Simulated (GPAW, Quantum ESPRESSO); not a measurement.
# Bi2O3 (P-3m1): the O K absorption edge, part 2 of 6

Do two independent programs agree on the O K edge of Bi2O3 (P-3m1)? The same cell and functional are run with XSpectra and with GPAW.

Quantum ESPRESSO 7.5 and GPAW 26.7.0; core-hole supercells, plane-wave PAW LDA.

So far. Step 2 (The field without a hole (Quantum ESPRESSO)): The mesh shows a gap of 1.26 eV, so the hole is first treated in a charged cell, without the excited electron. Step 3 (Spectrum without a core hole, O atom 3 (Quantum …): Main maxima below 24 eV (height): 3.4 eV (3.25), 7.0 eV (0.41), 14.9 eV (1.32), 17.9 eV (0.84) and 21.1 eV (0.91). A K edge sees empty p states on the absorber.

### Step 6. The atom with a core hole (Quantum ESPRESSO)

Level of this step: all-electron atom with a core hole and its PAW potential, LDA, scalar-relativistic (Quantum ESPRESSO).

The final state has one core electron fewer, so a PAW data set is made for an atom with that hole.

The input, O.lda-n-kjpaw-1sch.ld1.in:

```
&input
   title='O', zed=8., rel=1, iswitch=3, dft='PZ',
   config='1s1 2s2 2p5'
/
&inputp
   file_pseudopw='O.lda-n-kjpaw-1sch.UPF', author='',
   lpaw=.true.,
   pseudotype=3,
   lloc=-1,
   rcloc=1.1,
   which_augfun='PSQ',
   rmatch_augfun_nc=.true.,
   nlcc=.true.,
   new_core_ps=.true.,
   rcore=0.7,
   tm=.true.,
   zval=7,
   lgipaw_reconstruction=.true., use_paw_as_gipaw=.true.
/
4
2S  1  0  2.00  0.00  1.00  1.30  0.0
2S  1  0  0.00  1.00  1.00  1.30  0.0
2P  2  1  5.00  0.00  0.90  1.35  0.0
2P  2  1  0.00  0.05  0.90  1.35  0.0
```

The run is started by

```sh
$ ld1.x < O.lda-n-kjpaw-1sch.ld1.in > O.lda-n-kjpaw-1sch.ld1.out
```

What it wrote:

```text
     [... banner and references ...]
PAW data will be used for GIPAW calculation
     --------------------------- All-electron run ----------------------------

     O
     scalar relativistic calculation

     atomic number is  8.00
     dft =PZ   lsd =0 sic =0 latt =0  beta=0.20 tr2=1.0E-14
     Exchange-correlation= PZ
                           (   1   1   0   0   0   0   0)
     mesh =1095 r(mesh) =  99.04343 a.u. xmin = -7.00 dx = 0.01250
     1 Ry =  13.60569312 eV, c = 137.03599908

     n l     nl                  e(Ry)          e(Ha)          e(eV)
     1 0     1S 1( 1.00)       -41.9355       -20.9678      -570.5619
     2 0     2S 1( 2.00)        -1.9275        -0.9637       -26.2246
     2 1     2P 1( 5.00)        -0.8665        -0.4332       -11.7888

     final scf error:  4.0E-15 reached in  24 iterations

     Etot =    -110.050736 Ry,     -55.025368 Ha,   -1497.316544 eV

     Ekin =     109.503055 Ry,      54.751527 Ha,    1489.864957 eV
     Encl =    -270.735536 Ry,    -135.367768 Ha,   -3683.544616 eV
     Eh   =      63.959833 Ry,      31.979916 Ha,     870.217855 eV
     Exc  =     -12.778088 Ry,      -6.389044 Ha,    -173.854739 eV

     normalization and overlap integrals

     s(1S/1S) =  1.000000  <r> =   0.1934  <r2> =    0.0503  r(max) =   0.1266
     s(1S/2S) = -0.000240
     s(2S/2S) =  1.000000  <r> =   1.0741  <r2> =    1.4086  r(max) =   0.8151
     s(2P/2P) =  1.000000  <r> =   1.0981  <r2> =    1.6070  r(max) =   0.7104

     ------------------------ End of All-electron run ------------------------

     --------------------- Generating PAW atomic setup --------------------

      Generating local potential from pseudized AE potential:
      Matching radius rcloc =   1.1000

[...]
(   1   1   0   0   0   0   0)
     mesh =1095 r(mesh) =  99.04343 a.u. xmin = -7.00 dx = 0.01250
     1 Ry =  13.60569312 eV, c = 137.03599908

     n l     nl                  e(Ry)          e(Ha)          e(eV)
[...]
final scf error:  4.0E-15 reached in  24 iterations

     Etot =    -110.050736 Ry,     -55.025368 Ha,   -1497.316544 eV

     Ekin =     109.503055 Ry,      54.751527 Ha,    1489.864957 eV
     Encl =    -270.735536 Ry,    -135.367768 Ha,   -3683.544616 eV
     Eh   =      63.959833 Ry,      31.979916 Ha,     870.217855 eV
     Exc  =     -12.778088 Ry,      -6.389044 Ha,    -173.854739 eV

     normalization and overlap integrals

     s(1S/1S) =  1.000000  <r> =   0.1934  <r2> =    0.0503  r(max) =   0.1266
     s(1S/2S) = -0.000240
     s(2S/2S) =  1.000000  <r> =   1.0741  <r2> =    1.4086  r(max) =   0.8151
     s(2P/2P) =  1.000000  <r> =   1.0981  <r2> =    1.6070  r(max) =   0.7104

     ------------------------ End of All-electron run ------------------------

     ---------------------- Testing the pseudopotential ----------------------

     O
     scalar relativistic calculation

     atomic number is  8.00   valence charge is  7.00
     dft = SLA  PZ   NOGX NOGC   lsd =0 sic =0 latt =0  beta=0.20 tr2=1.0E-14
     mesh =1095 r(mesh) =  99.04343 xmin = -7.00 dx = 0.01250

     n l     nl             e AE (Ry)        e PS (Ry)    De AE-PS (Ry)
     1 0     2S   1( 2.00)       -1.92747       -1.92748        0.00000
     2 1     2P   1( 5.00)       -0.86646       -0.86647        0.00001

     eps = 5.7E-18  iter =  4

     Etot =    -110.050736 Ry,     -55.025368 Ha,   -1497.316544 eV
     Etotps =   -50.907907 Ry,     -25.453954 Ha,    -692.637362 eV

     Ekin =      48.297585 Ry,      24.148792 Ha,     657.122117 eV
     Encl =    -128.150435 Ry,     -64.075217 Ha,   -1743.575486 eV
     Ehrt =      41.723026 Ry,      20.861513 Ha,     567.670689 eV
     Ecxc =     -12.778083 Ry,      -6.389042 Ha,    -173.854681 eV
     (Ecc =      -0.066544 Ry,      -0.033272 Ha,      -0.905381 eV)

     ---------------------- End of pseudopotential test ----------------------
```

The job ended after 0.59 s (1 MPI rank of Arm Neoverse V2, shared host; peak memory 0.12 GiB).

Removing the core electron and adding it to the valence shell costs the free atom 530.6 eV.

### Step 7. Supercell with FCH, O atom 3 (Quantum ESPRESSO)

The holes are 6.7 Å apart. The excited electron is left out and a uniform background balances the charge.

The input, scf.in:

```
&control
   calculation='scf', prefix='x', pseudo_dir='../pp', outdir='tmp', tprnfor=.true.
/
&system
   ibrav=0, nat=15, ntyp=3, nbnd=76
   ecutwfc=50, ecutrho=510
   occupations='fixed'
   tot_charge=1
/
&electrons
   conv_thr=1.5e-07, electron_maxstep=120
   mixing_beta=0.5
/
ATOMIC_SPECIES
Bi 1.0 Bi.lda-dn-kjpaw.UPF
O0 1.0 O.lda-n-kjpaw-1sch.UPF
O 1.0 O.lda-n-kjpaw.UPF
CELL_PARAMETERS angstrom
  -5.78028475 3.33724896 0.00000000
  -5.78028475 -3.33724896 0.00000000
  3.85352317 0.00000000 5.92725986
ATOMIC_POSITIONS crystal
Bi   0.41450588 0.74783922 0.24351765
Bi   0.74783922 0.08117255 0.24351765
Bi   0.08117255 0.41450588 0.24351765
Bi   0.25216078 0.91882745 0.75648235
Bi   0.58549412 0.25216078 0.75648235
Bi   0.91882745 0.58549412 0.75648235
O0   0.00000000 0.00000000 0.00000000
O    0.33333333 0.33333333 0.00000000
O    0.66666667 0.66666667 0.00000000
O    0.54383957 0.87717290 0.63151871
O    0.87717290 0.21050624 0.63151871
O    0.21050624 0.54383957 0.63151871
O    0.12282710 0.78949376 0.36848129
O    0.45616043 0.12282710 0.36848129
O    0.78949376 0.45616043 0.36848129
K_POINTS automatic
4 4 4 0 0 0
```

The run is started by

```sh
$ OMP_NUM_THREADS=1 mpirun --oversubscribe --bind-to none -np 4 pw.x -nk 4 -in scf.in > scf.out
```

What it wrote:

```text
     [... banner and references ...]
[banner, memory and clock lines left out]
using ibrav=0 with symmetry is DISCOURAGED, use correct ibrav instead

     G-vector sticks info

     bravais-lattice index     =            0
     lattice parameter (alat)  =      12.6130  a.u.
     unit-cell volume          =    1543.1865 (a.u.)^3
     number of atoms/cell      =           15
     number of atomic types    =            3
     number of electrons       =       144.00
     number of Kohn-Sham states=           76
     kinetic-energy cutoff     =      50.0000  Ry
     charge density cutoff     =     510.0000  Ry
     scf convergence threshold =      1.5E-07
     mixing beta               =       0.5000
     number of iterations used =            8  plain     mixing
     Exchange-correlation= SLA  PZ   NOGX NOGC
                           (   1   1   0   0   0   0   0)

     celldm(1)=  12.612973  celldm(2)=   0.000000  celldm(3)=   0.000000
     celldm(4)=   0.000000  celldm(5)=   0.000000  celldm(6)=   0.000000

     crystal axes: (cart. coord. in units of alat)
               a(1) = (  -0.866025   0.500000   0.000000 )
               a(2) = (  -0.866025  -0.500000   0.000000 )
               a(3) = (   0.577350   0.000000   0.888046 )

     reciprocal axes: (cart. coord. in units 2 pi/alat)
               b(1) = ( -0.577350  1.000000  0.375356 )
               b(2) = ( -0.577350 -1.000000  0.375356 )
               b(3) = (  0.000000  0.000000  1.126068 )

     PseudoPot. #1 for Bi:     Pseudo is Projector augmented-wave + core cor, Zval = 15.0

     ../pp/O.lda-n-kjpaw-1sch.UPF
     Pseudo is Projector augmented-wave + core cor, Zval =  7.0
     Shape of augmentation charge: PSQ
[...]
total energy              =   -5679.55509083 Ry
     estimated scf accuracy    <       0.00000040 Ry

     iteration # 15     ecut=    50.00 Ry     beta= 0.50
     Davidson diagonalization with overlap
     ethr =  2.77E-10,  avg # of iterations =  5.1

     End of self-consistent calculation

          k = 0.0000 0.0000 0.0000 (  9199 PWs)   bands (ev):

   -11.5603 -11.5603 -11.5578 -11.5578 -11.5520 -11.5070 -11.4268 -11.4217
   -11.4198 -11.4198 -11.4147 -11.4147 -11.4053 -11.4053 -11.3945 -11.3945
   -11.3844 -11.3756 -11.3756 -11.3716 -11.3715 -11.3579 -11.3417 -11.3324
[...]
7.4196   7.5314   7.5314   8.3955   8.3955   8.4330   8.4330   8.5960
     8.5960   9.1376   9.4305   9.9129   9.9129  10.3213  10.3213  10.4511
    13.2186  14.1596  14.1596  14.4457

     [... bands of 13 further k-points ...]

     highest occupied, lowest unoccupied level (ev):    10.6925   12.0077

!    total energy              =   -5679.55509088 Ry
     total all-electron energy =   -259541.998239 Ry
     estimated scf accuracy    <       0.00000012 Ry

     The total energy is the sum of the following terms:
     one-electron contribution =    -255.79617501 Ry
     hartree contribution      =     248.36116448 Ry
     xc contribution           =    -259.84604254 Ry
     ewald contribution        =    -933.04719935 Ry
     one-center paw contrib.   =   -4479.22683845 Ry

     convergence has been achieved in  15 iterations

     Forces acting on atoms (cartesian axes, Ry/au):

     atom    1 type  1   force =     0.00086709    0.04445769    0.02160546
     atom    2 type  1   force =     0.03806795   -0.02297977    0.02160546
     atom    3 type  1   force =    -0.03893504   -0.02147793    0.02160546
[...]
atom   14 type  3   force =    -0.00926981    0.00385536   -0.00253204
     atom   15 type  3   force =     0.00129607   -0.00995557   -0.00253204

     Total force =     0.123728     Total SCF correction =     0.000794

     XML data file, charge density, pseudopotentials, collected wavefunctions
```

Wall time 2 min (4 MPI ranks); peak memory 0.5 GiB.

Energy with the hole: -3531248.781 eV, cores included.

(Part 2 of 6 ends here.)

[Banner, clock and machine lines of the logs are left out without a mark of their own.]

[Logs are printed without paths, hosts, clocks, repeated set-up lines and the standing remarks that a program may print on its own settings, such as how far it seeks lower states.]

[Hosts, paths, dates, database ids (printed as entryN), source tags and the programs' standing remarks are cut or masked in the printed files.]

[Lists of maxima count a maximum above −3 eV only where it reaches 4 % of the highest in the window and stands out from its surroundings by 2 % of it (1.5 % where it reaches 55 %); shoulders and weaker maxima are passed over, and of the rest the first, up to two pre-edge ones and the few strongest are named.]
